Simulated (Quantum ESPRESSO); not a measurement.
# Bilayer T-MoS2: surface electronic structure, part 7 of 7

Aim: the bands that angle-resolved photoemission would see on bilayer T-MoS2, and the vacuum level.

Quantum ESPRESSO 7.5; DFT, PBE, plane waves, ultrasoft GBRV pseudopotentials, scalar-relativistic.

So far, work function, upper face (eV): step 5 (planar potential and vacuum level) 5.13.

## (9) Maps in the surface zone

The bands are solved at chosen points on the fixed potential, and their plane-wave coefficients give each state's share by layer.

bands.in reads:

```
&control
  calculation = 'bands'
  prefix = 'pes'
  outdir = './tmp'
  pseudo_dir = './pp'
  verbosity = 'high'
/
&system
  ibrav = 0
  nat = 6
  ntyp = 2
  ecutwfc = 40.0
  ecutrho = 200.0
  occupations = 'smearing'
  nbnd = 34
  smearing = 'fd'
  degauss = 0.00147
/
&electrons
  conv_thr = 3.6e-08
  mixing_beta = 0.3
  electron_maxstep = 120
  mixing_mode = 'local-TF'
  diago_full_acc = .true.
/
ATOMIC_SPECIES
S 32.0600 s_pbe_v1.4.uspp.F.UPF
Mo 95.9500 mo_pbe_v1.uspp.F.UPF
CELL_PARAMETERS angstrom
 3.129869550 0.000000000 0.000000000
 -1.564934780 2.710546540 0.000000000
 0.000000000 0.000000000 24.172495000
ATOMIC_POSITIONS crystal
S 0.000000000 0.000000000 0.692690520
Mo 0.333333330 0.666666670 0.626110720
S 0.666666670 0.333333330 0.559408280
S 0.333333330 0.666666670 0.440591720
Mo 0.666666670 0.333333330 0.373889280
S 0.000000000 0.000000000 0.307309480
K_POINTS crystal
82
 0.29314760 -0.25872590 0.00000000 1
 0.38150410 -0.30290420 0.00000000 1
 0.46986070 -0.34708250 0.00000000 1
 -0.44178280 -0.39126080 0.00000000 1
 -0.35342620 -0.43543910 0.00000000 1
 -0.26506970 -0.47961730 0.00000000 1
 ! [... 74 more points ...]
 -0.08835660 0.04417830 0.00000000 1
 0.00000000 0.00000000 0.00000000 1
```

Started as:

```console
$ OMP_NUM_THREADS=1 mpirun -n 4 pw.x -nk 4 -in bands.in > bands.out
```

The program printed:

```text
[banner, memory and clock lines left out]
Program PWSCF v.7.5 starts

          URL

     Atomic positions and unit cell read from directory:
     ./tmp/pes.save/

     Message from routine setup:
     using ibrav=0 with symmetry is DISCOURAGED, use correct ibrav instead

     G-vector sticks info

     bravais-lattice index     =            0
     lattice parameter (alat)  =       5.9146  a.u.
     unit-cell volume          =    1383.8888 (a.u.)^3
     number of atoms/cell      =            6
     number of atomic types    =            2
     number of electrons       =        52.00
     number of Kohn-Sham states=           34
     kinetic-energy cutoff     =      40.0000  Ry
     charge density cutoff     =     200.0000  Ry
     Exchange-correlation= SLA  PW   PBE  PBE
                           (   1   4   3   4   0   0   0)

     celldm(1)=   5.914596  celldm(2)=   0.000000  celldm(3)=   0.000000
     celldm(4)=   0.000000  celldm(5)=   0.000000  celldm(6)=   0.000000

     crystal axes: (cart. coord. in units of alat)
               a(1) = (   1.000000   0.000000   0.000000 )
               a(2) = (  -0.500000   0.866025   0.000000 )
               a(3) = (   0.000000   0.000000   7.723164 )

     reciprocal axes: (cart. coord. in units 2 pi/alat)
               b(1) = (  1.000000  0.577350 -0.000000 )
               b(2) = (  0.000000  1.154701  0.000000 )
               b(3) = (  0.000000 -0.000000  0.129481 )

     PseudoPot. # 1 for S  read from file:
     ./pp/s_pbe_v1.4.uspp.F.UPF
     Pseudo is Ultrasoft + core correction, Zval =  6.0
     Generated by new atomic code, or converted to UPF format
     Using radial grid of  907 points,  6 beta functions with:
                l(1) =   0
                l(2) =   0
                l(3) =   1
                l(4) =   1
                l(5) =   2
                l(6) =   2
     Q(r) pseudized with  8 coefficients,  rinner =    1.300   1.300   1.300
                                                       1.300   1.300

     PseudoPot. # 2 for Mo read from file:
     ./pp/mo_pbe_v1.uspp.F.UPF
     Pseudo is Ultrasoft + core correction, Zval = 14.0
     Generated by new atomic code, or converted to UPF format
     Using radial grid of  889 points,  6 beta functions with:
                l(1) =   0
                l(2) =   0
                l(3) =   1
                l(4) =   1
                l(5) =   2
                l(6) =   2
     Q(r) pseudized with  6 coefficients,  rinner =    1.000   1.000   1.000
                                                       1.000   1.000

     atomic species   valence    mass     pseudopotential
     S                 6.00    32.06000     S ( 1.00)
     Mo               14.00    95.95000     Mo( 1.00)

     12 Sym. Ops., with inversion, found

                                    s                        frac. trans.

      isym =  1     identity

 cryst.   s( 1) = (     1          0          0      )
                  (     0          1          0      )
                  (     0          0          1      )

 cart.    s( 1) = (  1.0000000  0.0000000  0.0000000 )
                  (  0.0000000  1.0000000  0.0000000 )
                  (  0.0000000  0.0000000  1.0000000 )

      isym =  2     180 deg rotation - cart. axis [1,0,0]

 cryst.   s( 2) = (     1          0          0      )
                  (    -1         -1          0      )
                  (     0          0         -1      )

 cart.    s( 2) = (  1.0000000  0.0000000  0.0000000 )
                  (  0.0000000 -1.0000000  0.0000000 )
                  (  0.0000000  0.0000000 -1.0000000 )

      isym =  3     120 deg rotation - cryst. axis [0,0,1]

 cryst.   s( 3) = (     0          1          0      )
                  (    -1         -1          0      )
                  (     0          0          1      )

 cart.    s( 3) = ( -0.5000000 -0.8660254  0.0000000 )
                  (  0.8660254 -0.5000000  0.0000000 )
                  (  0.0000000  0.0000000  1.0000000 )

      isym =  4     120 deg rotation - cryst. axis [0,0,-1]

 cryst.   s( 4) = (    -1         -1          0      )
                  (     1          0          0      )
                  (     0          0          1      )

 cart.    s( 4) = ( -0.5000000  0.8660254  0.0000000 )
                  ( -0.8660254 -0.5000000  0.0000000 )
                  (  0.0000000  0.0000000  1.0000000 )

      isym =  5     180 deg rotation - cryst. axis [0,1,0]

 cryst.   s( 5) = (    -1         -1          0      )
[...]
cart.    s( 5) = ( -0.5000000 -0.8660254  0.0000000 )
[...]
isym =  6     180 deg rotation - cryst. axis [1,1,0]

 cryst.   s( 6) = (     0          1          0      )
[...]
cart.    s( 6) = ( -0.5000000  0.8660254  0.0000000 )
[...]
isym =  7     inversion

 cryst.   s( 7) = (    -1          0          0      )
[...]
cart.    s( 7) = ( -1.0000000 -0.0000000  0.0000000 )
[...]
isym =  8     inv. 180 deg rotation - cart. axis [1,0,0]

 cryst.   s( 8) = (    -1          0          0      )
[...]
cart.    s( 8) = ( -1.0000000 -0.0000000  0.0000000 )
[...]
isym =  9     inv. 120 deg rotation - cryst. axis [0,0,1]

 cryst.   s( 9) = (     0         -1          0      )
[...]
cart.    s( 9) = (  0.5000000  0.8660254  0.0000000 )
[...]
isym = 10     inv. 120 deg rotation - cryst. axis [0,0,-1]

 cryst.   s(10) = (     1          1          0      )
[...]
cart.    s(10) = (  0.5000000 -0.8660254  0.0000000 )
[...]
isym = 11     inv. 180 deg rotation - cryst. axis [0,1,0]

 cryst.   s(11) = (     1          1          0      )
                  (     0         -1          0      )
                  (     0          0          1      )

 cart.    s(11) = (  0.5000000  0.8660254  0.0000000 )
                  (  0.8660254 -0.5000000  0.0000000 )
                  (  0.0000000  0.0000000  1.0000000 )

      isym = 12     inv. 180 deg rotation - cryst. axis [1,1,0]

 cryst.   s(12) = (     0         -1          0      )
                  (    -1          0          0      )
                  (     0          0          1      )

 cart.    s(12) = (  0.5000000 -0.8660254  0.0000000 )
                  ( -0.8660254 -0.5000000  0.0000000 )
                  (  0.0000000  0.0000000  1.0000000 )

   Cartesian axes

     site n.     atom                  positions (alat units)
         1        S      tau(   1) = (   0.0000000   0.0000000   5.3497623  )
[...]
Computing kpt #:    20  of    21 on this pool

     Computing kpt #:    21  of    21 on this pool

     ethr =  6.92E-11,  avg # of iterations = 34.0

     End of band structure calculation

          k = 0.2931-0.1295 0.0000 (  5895 PWs)   bands (ev):

   -58.3338 -58.3338 -32.5408 -32.5408 -32.3924 -32.3924 -32.3482 -32.3482
   -10.6024 -10.4112 -10.1090  -9.9260  -2.5617  -2.1155  -1.7477  -1.3918
    -1.3154  -1.1475  -0.1804  -0.1419   0.7901   0.9707   1.3664   1.4290
     1.8888   2.0333   3.8613   4.1427   4.4128   4.4927   6.0429   6.3518
     6.6644   6.7659

          k = 0.3815-0.1295 0.0000 (  5912 PWs)   bands (ev):

   -58.3242 -58.3242 -32.6197 -32.6197 -32.3796 -32.3796 -32.3732 -32.3731
   -10.1980 -10.0395  -9.8103  -9.6646  -2.6387  -2.4142  -2.3067  -2.0455
    -1.3066  -0.8428  -0.5306  -0.4512   0.4819   0.6696   0.8160   0.9331
     2.2126   2.2953   3.9107   4.1614   4.8305   4.9624   6.0583   6.3658
     6.9177   7.4116

          k = 0.4699-0.1295 0.0000 (  5936 PWs)   bands (ev):

   -58.3166 -58.3166 -32.6685 -32.6685 -32.4159 -32.4158 -32.3597 -32.3596
    -9.9219  -9.8181  -9.4417  -9.3316  -3.1143  -2.9973  -2.3671  -2.0684
    -1.2730  -0.9679  -0.8201  -0.5132   0.1267   0.3344   0.4084   0.6590
     2.4512   2.5568   4.1073   4.3033   5.2154   5.2715   5.8699   6.2659
     7.2607   7.8104

          k =-0.4418-0.7069 0.0000 (  5945 PWs)   bands (ev):

   -58.3123 -58.3123 -32.6783 -32.6783 -32.4552 -32.4552 -32.3516 -32.3516
    -9.7389  -9.6775  -9.2137  -9.1498  -3.2954  -3.1998  -2.2098  -2.0807
    -1.4686  -1.1345  -0.8656  -0.5924  -0.3541  -0.1710   0.3040   0.5920
     2.6072   2.7863   4.4319   4.5065   5.0660   5.1537   5.8466   6.1676
     7.4049   7.7493

          k =-0.3534-0.7069 0.0000 (  5954 PWs)   bands (ev):

[...]
7.2964   7.6225

          k =-0.2651-0.7069 0.0000 (  5922 PWs)   bands (ev):

[...]
7.2530   7.7499

          k =-0.1767 0.4478 0.0000 (  5933 PWs)   bands (ev):

[...]
7.2654   7.8076

          k =-0.0884 0.4478 0.0000 (  5908 PWs)   bands (ev):

[...]
7.1325   7.6906

          k = 0.0000 0.4478 0.0000 (  5890 PWs)   bands (ev):

[...]
6.9338   7.5117

          k = 0.2931-0.0411 0.0000 (  5891 PWs)   bands (ev):

[...]
6.4800   6.7823

          k = 0.3815-0.0411 0.0000 (  5926 PWs)   bands (ev):

[...]
6.9384   7.4303

          k = 0.4699-0.0411 0.0000 (  5931 PWs)   bands (ev):

[...]
7.2537   7.7970

          k =-0.4418-0.6185 0.0000 (  5953 PWs)   bands (ev):

[...]
7.1990   7.6057

          k =-0.3534-0.6185 0.0000 (  5956 PWs)   bands (ev):

[...]
6.9657   7.1195

          k =-0.2651-0.6185 0.0000 (  5954 PWs)   bands (ev):

[...]
k =-0.1767-0.6185 0.0000 (  5943 PWs)   bands (ev):

[...]
k =-0.0884-0.6185 0.0000 (  5940 PWs)   bands (ev):

[...]
k = 0.0000 0.5362 0.0000 (  5932 PWs)   bands (ev):

[...]
k = 0.2931 0.0472 0.0000 (  5889 PWs)   bands (ev):

[...]
k = 0.3815 0.0472 0.0000 (  5927 PWs)   bands (ev):

[...]
k = 0.4699 0.0472 0.0000 (  5935 PWs)   bands (ev):

[...]
k =-0.4418-0.5301 0.0000 (  5951 PWs)   bands (ev):

[...]
k =-0.3534-0.5301 0.0000 (  5952 PWs)   bands (ev):

[...]
k =-0.2651-0.5301 0.0000 (  5945 PWs)   bands (ev):

[...]
k =-0.1767-0.5301 0.0000 (  5947 PWs)   bands (ev):

[...]
k =-0.0884-0.5301 0.0000 (  5938 PWs)   bands (ev):

[...]
k = 0.0000-0.5301 0.0000 (  5928 PWs)   bands (ev):

[...]
k = 0.2931 0.1356 0.0000 (  5897 PWs)   bands (ev):

[...]
k = 0.3815 0.1356 0.0000 (  5916 PWs)   bands (ev):

[...]
k = 0.4699 0.1356 0.0000 (  5940 PWs)   bands (ev):

[...]
k =-0.4418-0.4418 0.0000 (  5945 PWs)   bands (ev):

[...]
k =-0.3534-0.4418 0.0000 (  5952 PWs)   bands (ev):

[...]
k =-0.2651-0.4418 0.0000 (  5926 PWs)   bands (ev):

[...]
k = 0.0000-0.4418 0.0000 (  5886 PWs)   bands (ev):

[...]
k = 0.2931 0.2239 0.0000 (  5907 PWs)   bands (ev):

[...]
k = 0.3815 0.2239 0.0000 (  5888 PWs)   bands (ev):

[...]
k = 0.4699 0.2239 0.0000 (  5914 PWs)   bands (ev):

[...]
k = 0.0000-0.3534 0.0000 (  5906 PWs)   bands (ev):

[...]
k = 0.2931 0.3123 0.0000 (  5917 PWs)   bands (ev):

[...]
k = 0.3815 0.3123 0.0000 (  5918 PWs)   bands (ev):

[...]
k = 0.4699 0.3123 0.0000 (  5920 PWs)   bands (ev):

[...]
k = 0.0000-0.2651 0.0000 (  5894 PWs)   bands (ev):

[...]
k = 0.2931 0.4006 0.0000 (  5940 PWs)   bands (ev):

[...]
k = 0.3815 0.4006 0.0000 (  5945 PWs)   bands (ev):

[...]
k = 0.4699 0.4006 0.0000 (  5932 PWs)   bands (ev):

[...]
k = 0.0000-0.1767 0.0000 (  5851 PWs)   bands (ev):

[...]
k = 0.3534-0.1767 0.0000 (  5906 PWs)   bands (ev):

[...]
k = 0.2931 0.4890 0.0000 (  5957 PWs)   bands (ev):

[...]
k = 0.3815 0.4890 0.0000 (  5960 PWs)   bands (ev):

[...]
k = 0.4699 0.4890 0.0000 (  5942 PWs)   bands (ev):

[...]
k =-0.3534-0.0884 0.0000 (  5916 PWs)   bands (ev):

[...]
k =-0.2651-0.0884 0.0000 (  5882 PWs)   bands (ev):

[...]
k =-0.1767-0.0884 0.0000 (  5850 PWs)   bands (ev):

[...]
k =-0.0884-0.0884 0.0000 (  5847 PWs)   bands (ev):

[...]
k = 0.0000-0.0884 0.0000 (  5855 PWs)   bands (ev):

[...]
k = 0.2931 0.5774 0.0000 (  5956 PWs)   bands (ev):

[...]
k = 0.3815 0.5774 0.0000 (  5950 PWs)   bands (ev):

[...]
6.8575   7.2096

          k = 0.4699 0.5774 0.0000 (  5934 PWs)   bands (ev):

[...]
7.2346   7.7180

          k =-0.4418-0.0000 0.0000 (  5924 PWs)   bands (ev):

[...]
7.1911   7.7330

          k =-0.3534-0.0000 0.0000 (  5912 PWs)   bands (ev):

[...]
6.7888   7.2391

          k =-0.2651-0.0000 0.0000 (  5894 PWs)   bands (ev):

[...]
6.2854   6.5738

          k =-0.1767 0.0000 0.0000 (  5864 PWs)   bands (ev):

[...]
6.2853   6.4388

          k =-0.0884-0.0000 0.0000 (  5850 PWs)   bands (ev):

   -58.3582 -58.3581 -32.4386 -32.4386 -32.3128 -32.3127 -32.2937 -32.2937
   -11.5988 -11.3941 -10.5610 -10.2871  -3.3252  -2.6969  -0.9253  -0.6103
    -0.2195  -0.2040   0.3023   1.0962   1.9416   2.0564   2.1766   2.1939
     2.2824   2.7423   3.5393   3.6350   3.6555   3.7085   6.3351   6.3921
     6.5419   6.6397

          k = 0.0000 0.0000 0.0000 (  5857 PWs)   bands (ev):

   -58.3608 -58.3607 -32.4435 -32.4435 -32.2879 -32.2879 -32.2879 -32.2879
   -11.6947 -11.4900 -10.6017 -10.3197  -3.4460  -2.8182  -0.2831  -0.2723
    -0.2723  -0.2595  -0.2595   0.8794   2.0675   2.5826   2.5826   2.5916
     2.5916   2.8491   3.3446   3.3446   3.4221   3.4221   6.6134   6.6134
     6.6927   6.6927

     XML data file, pseudopotentials, collected wavefunctions

                                        0.00s GPU  (     788 calls)
```

Elapsed: 67 s, on 4 MPI ranks of AMD EPYC 7R43, shared host.

A(k, E = -0.30 eV), top over kx and ky. Zero: Fermi level; centre [0, 0, 0]; axes [1, 0, 0], [0, 1, 0].

Ten even steps from '0' (0.05 eV⁻¹) to '9' (1.53 eV⁻¹):
```
00017330003371000
13951210001215931
12861220002216821
00016330003361000
00000450005400000
00000020002000000
80000001110000008
17310001210001371
11294112621149211
17310001210001371
80000001110000008
00000020002000000
00000450005400000
00016330003361000
12861220002216821
13951210001215931
00017330003371000
```
Columns: kx (Å⁻¹) from -1.42 to 1.42; rows upwards: ky (Å⁻¹) from -1.42 to 1.42.

A(k, E = -0.80 eV), top over kx and ky. Zero: Fermi level; centre [0, 0, 0]; axes [1, 0, 0], [0, 1, 0].

Ten even steps from '_' (0.07 eV⁻¹) to '@' (3.96 eV⁻¹):
```
____::::__________________::::____
::::________..______..________::::
::::________..______..________::::
____::::__________________::::____
________::__....__....__::________
--________..::..__..::..________--
__::..______..::..::..______..::__
______::..__....::....__..::______
________::::....@@....::::________
______::..__....::....__..::______
__::..______..::..::..______..::__
--________..::..__..::..________--
________::__....__....__::________
____::::__________________::::____
::::________..______..________::::
::::________..______..________::::
____::::__________________::::____
```
Columns: kx (Å⁻¹) from -1.42 to 1.42; rows upwards: ky (Å⁻¹) from -1.42 to 1.42.

In the map at -0.30 eV the intensity peaks 0.89 Å⁻¹ from the map's centre (the map runs past the first zone), and 25 % of the points pass 30 % of that peak; the grid step of 0.18 Å⁻¹ is coarse against sharp contours.

## (10) What came out

```json
{
 "work function": "5.13 eV"
}
```

**Reading.** The Fermi level of bilayer T-MoS2 lies 5.13 eV below the vacuum. At 21.2 eV the valence spectrum has its highest listed peaks within 10.8 eV at 1.1 eV (Mo 4d), 3.8 eV (Mo 4d) and 5.5 eV (Mo 4d). At 1486.7 eV the valence spectrum has its highest listed peaks within 13 eV at 1.1 eV (Mo 4d) and 3.9 eV (Mo 4d). The shell named is the one with most of the intensity, cross sections included, not always the one with most states there. In the main run, from 1486.7 eV towards hard X-rays the S 3s share grows by 28 points, as its cross section falls more slowly with photon energy than those of the shells it gains on. The run has no spin polarisation and ends without a clear gap; magnetic or distorted states weren't searched for. This polytype is metastable: the H form is the stable one, and the T form distorts to T′ in a doubled cell. Small or evenly spaced maxima in the DOS and spectra can be ripples of the k-mesh.

[Logs are printed without paths, hosts, clocks, repeated set-up lines and the standing remarks that a program may print on its own settings, such as how far it seeks lower states.]

[Hosts, paths, dates, database ids (printed as entryN), source tags and the programs' standing remarks are cut or masked in the printed files.]

[Maps of the electrostatic potential energy from the unnamed code leave out the sawtooth potential of an applied field or a dipole correction, so their vacuum need not be flat; work functions include it.]
